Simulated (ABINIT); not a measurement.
# BeSe (F-43m): G0W0 in ABINIT against the bands in the screening

Aim: move the bands in the screening of a G0W0 run on BeSe (F-43m) over a wide range.

Program: ABINIT 10.8.3. Level of theory: PBE and many-body steps on it, plane waves. Results are calculated unless marked as measured.

Report form: the programs' logs are mostly left out.

The database entry behind the starting cell differs from later determinations by our own check (about 1.3 % short), so it need not match the best structure at ambient conditions.

### 1. Starting point

The structure is cubic, space group F-43m (No. 216). Conventional cell: a = 5.070 Å, b = 5.070 Å, c = 5.070 Å, α = 90.00°, β = 90.00°, γ = 90.00°. Be has 4 Se at 2.20 Å nearest. Se has 4 Be at 2.20 Å nearest. Farther neighbours and most contacts between anions are not listed.

The cell and positions come from the Crystallography Open Database and are kept as given unless a step says otherwise.

### 2. Screening, 4×4×4 mesh, 18 bands, screening to 106.1 eV

This step: ABINIT 10.8.3; RPA screening on PBE, plane waves, norm-conserving pseudopotentials.

The RPA dielectric matrix is built and inverted for each q.

Contents of run.abi:

```
acell 3*1.0 Angstrom
rprim 
  -0.000000000000 2.535000000000 2.535000000000
  2.535000000000 0.000000000000 2.535000000000
  2.535000000000 2.535000000000 -0.000000000000
ntypat 2
znucl 4 34
natom 2
typat 1 2
xred 
  0.000000000000 0.000000000000 0.000000000000
  0.250000000000 0.250000000000 0.250000000000
pp_dirpath "pseudos"
pseudos "Be.upf, Se.upf"
ecut 39
ngkpt 4 4 4
nshiftk 1
shiftk 0 0 0
kptopt 1
chksymbreak 0
istwfk *1
occopt 1
irdwfk 1
optdriver 3
nband 18
ecuteps 3.9
inclvkb 2
awtr 1
symchi 1
indata_prefix "in"
outdata_prefix "out"
tmpdata_prefix "tmp"
```

Command:

```console
> OMP_NUM_THREADS=1 mpirun -n 4 abinit run.abi > log
```

Run time: 4.5 s. Hardware: 4 MPI ranks of Arm Neoverse N1, shared host; peak memory 0.39 GiB.

Numbers from this step:

| Item | Value |
| --- | --- |
| ε∞ with local fields, on this mesh, along the program's q direction | 6.872 |
| the same without local fields | 7.858 |
| plasma frequency | 29.09 eV |
| plane waves in the screening matrix | 65 |

Local fields lower ε∞ by 13 %. On a Γ-centred mesh this coarse the value itself is usually too large, while a short band sum pulls it down.

### 3. 18 bands

The self-energy is evaluated for the states that the input lists, and the levels follow from it, in one-shot runs by the linearised quasiparticle equation.

This step: G0W0 on PBE, plane waves, norm-conserving pseudopotentials.

run.abi, as its differences from that of step 2:

```diff
@@ -23,8 +23,17 @@
 irdwfk 1
-optdriver 3
-nband 18
+optdriver 4
+nband 28
+gwcalctyp 0
+ecutsigx 39
+symsigma 1
+nkptgw 2
+kptgw 
+  0.0000000000 0.0000000000 0.0000000000
+  0.5000000000 0.5000000000 0.0000000000
+bdgw 
+  8 14
+  9 12
 ecuteps 3.9
-inclvkb 2
-awtr 1
-symchi 1
+irdscr 1
+ppmodel 1
 indata_prefix "in"
```

The job ended after 3.9 s (4 MPI ranks; peak memory 0.51 GiB; 15 s of CPU time).

This step gave:

| Property | Result |
| --- | --- |
| G0W0 gap on the points computed | 4.373 eV |
| starting gap on the mesh | 2.536 eV |
| k of the valence top | 0, 0, 0 |
| k of the conduction bottom | 0.5, 0.5, 0 |
| Z at the valence top | 0.816 |
| Z at the conduction bottom | 0.831 |
| least direct G0W0 gap on the computed points | 6.583 eV |

The gap on the mesh goes from 2.54 eV to 4.37 eV, a correction of +1.84 eV.

### 4. Screening, 4×4×4 mesh, 28 bands, screening to 106.1 eV

This step: RPA screening on PBE, plane waves, norm-conserving pseudopotentials.

run.abi, as its differences from that of step 3:

```diff
@@ -23,17 +23,8 @@
 irdwfk 1
-optdriver 4
+optdriver 3
 nband 28
-gwcalctyp 0
-ecutsigx 39
-symsigma 1
-nkptgw 2
-kptgw 
-  0.0000000000 0.0000000000 0.0000000000
-  0.5000000000 0.5000000000 0.0000000000
-bdgw 
-  8 14
-  9 12
 ecuteps 3.9
-irdscr 1
-ppmodel 1
+inclvkb 2
+awtr 1
+symchi 1
 indata_prefix "in"
```

Run time: 6.8 s. Hardware: 4 MPI ranks; peak memory 0.41 GiB; 27 s of CPU time.

Numbers from this step:

```
ε∞ with local fields, on this mesh, along the program's q direction : 6.91
the same without local fields                                       : 7.894
plasma frequency                                                    : 29.09 eV
plane waves in the screening matrix                                 : 65
```

### 5. 28 bands

This step: G0W0 on PBE, plane waves, norm-conserving pseudopotentials.

run.abi, as its differences from that of step 4:

```diff
@@ -23,8 +23,17 @@
 irdwfk 1
-optdriver 3
+optdriver 4
 nband 28
+gwcalctyp 0
+ecutsigx 39
+symsigma 1
+nkptgw 2
+kptgw 
+  0.0000000000 0.0000000000 0.0000000000
+  0.5000000000 0.5000000000 0.0000000000
+bdgw 
+  8 14
+  9 12
 ecuteps 3.9
-inclvkb 2
-awtr 1
-symchi 1
+irdscr 1
+ppmodel 1
 indata_prefix "in"
```

The job ended after 3.9 s (4 MPI ranks; peak memory 0.51 GiB; 15 s of CPU time).

This step gave:

```
G0W0 gap on the points computed              : 4.215 eV
starting gap on the mesh                     : 2.536 eV
k of the valence top                         : 0, 0, 0
k of the conduction bottom                   : 0.5, 0.5, 0
Z at the valence top                         : 0.815
Z at the conduction bottom                   : 0.831
least direct G0W0 gap on the computed points : 6.429 eV
```

Against the run before, the gap moves by −0.158 eV.

### 6. Screening, 4×4×4 mesh, 53 bands, screening to 106.1 eV

This step: RPA screening on PBE, plane waves, norm-conserving pseudopotentials.

run.abi, as its differences from that of step 5:

```diff
@@ -23,17 +23,8 @@
 irdwfk 1
-optdriver 4
-nband 28
-gwcalctyp 0
-ecutsigx 39
-symsigma 1
-nkptgw 2
-kptgw 
-  0.0000000000 0.0000000000 0.0000000000
-  0.5000000000 0.5000000000 0.0000000000
-bdgw 
-  8 14
-  9 12
+optdriver 3
+nband 53
 ecuteps 3.9
-irdscr 1
-ppmodel 1
+inclvkb 2
+awtr 1
+symchi 1
 indata_prefix "in"
```

Elapsed: 12 s, on 4 MPI ranks; peak memory 0.47 GiB.

Numbers from this step:

| Quantity | Value |
| --- | --- |
| ε∞ with local fields, on this mesh, along the program's q direction | 6.936 |
| the same without local fields | 7.910 |
| plasma frequency | 29.09 eV |
| plane waves in the screening matrix | 65 |

### 7. 53 bands

This step: G0W0 on PBE, plane waves, norm-conserving pseudopotentials.

run.abi, as its differences from that of step 6:

```diff
@@ -23,8 +23,17 @@
 irdwfk 1
-optdriver 3
-nband 53
+optdriver 4
+nband 28
+gwcalctyp 0
+ecutsigx 39
+symsigma 1
+nkptgw 2
+kptgw 
+  0.0000000000 0.0000000000 0.0000000000
+  0.5000000000 0.5000000000 0.0000000000
+bdgw 
+  8 14
+  9 12
 ecuteps 3.9
-inclvkb 2
-awtr 1
-symchi 1
+irdscr 1
+ppmodel 1
 indata_prefix "in"
```

The job ended after 3.9 s (4 MPI ranks; peak memory 0.51 GiB).

Numbers from this step:

- G0W0 gap on the points computed: 4.151 eV
- starting gap on the mesh: 2.536 eV
- k of the valence top: 0, 0, 0
- k of the conduction bottom: 0.5, 0.5, 0
- least direct G0W0 gap on the computed points: 6.388 eV

Against the run before, the gap moves by −0.064 eV.

### 8. The runs together

Times are wall times on 4 MPI ranks of Arm Neoverse N1, shared host, good to a factor of about two. A run's time includes the screening step that it read.

```csv
run,mesh,bands,screening cutoff (eV),DFT gap (eV),gap on the mesh (eV),direct (eV),ε∞ used,time
18 bands,4×4×4,28,106.1,2.536,4.373,6.583,6.87,8.3 s
28 bands,4×4×4,28,106.1,2.536,4.215,6.429,6.91,11 s
53 bands,4×4×4,28,106.1,2.536,4.151,6.388,6.94,15 s
```

### 9. Results

| Item | Value |
| --- | --- |
| 18 bands | 4.373 eV |
| 28 bands | 4.215 eV |
| 53 bands | 4.151 eV |
| known limits | not at the basis limit; exchange with frozen shells missing; no spin-orbit coupling; coarse k mesh |

**Reading.** The setting moved: bands in the screening. From 18 bands to 53 bands the gap moves by −0.22 eV. The last step still moves it by −0.064 eV. Bands and screening cutoff are coupled, so a series along one setting does not show full convergence. Bands and cutoff are finite, so the gap is not at the basis limit. The miss can reach some tenths of an eV and take either sign; the mesh is an error of its own. In the G0W0 runs levels were corrected at 2 k points alone, so a gap called «on the mesh» is the least over those, and an edge elsewhere would be missed. The 4×4×4 mesh is coarse for this cell, which bears on the long-range parts of exchange and screening. The norm-conserving file of at least one element keeps a d shell over frozen s and p shells of the same row. Exchange with those shells is missing from the self-energy, an error of 0.3 to 0.9 eV in cases checked, whose sign depends on which edge lies on those atoms. The many-body steps are scalar-relativistic: spin-orbit coupling is not in them.

[Paths, hosts, dates, memory and timing lines, banners, echoed tables and standing remarks are left out of the program output.]

[Logs are printed without paths, hosts, clocks, repeated set-up lines and the standing remarks that a program may print on its own settings, such as how far it seeks lower states.]

[Runs of the session that timed out or met a known fault of the program may be left out.]

[Hosts, paths, dates, database ids (printed as entryN), source tags and the programs' standing remarks are cut or masked in the printed files.]

[G0W0 gaps are taken among the corrected bands and points alone; a level outside them can change the order at an edge.]

[Where the unnamed code stands beside ABINIT at settings called matched, ABINIT's density can come from a denser mesh and the files from another edition; pairs whose starting gaps differed by over 0.03 eV were left out, so agreement reads better than it is.]
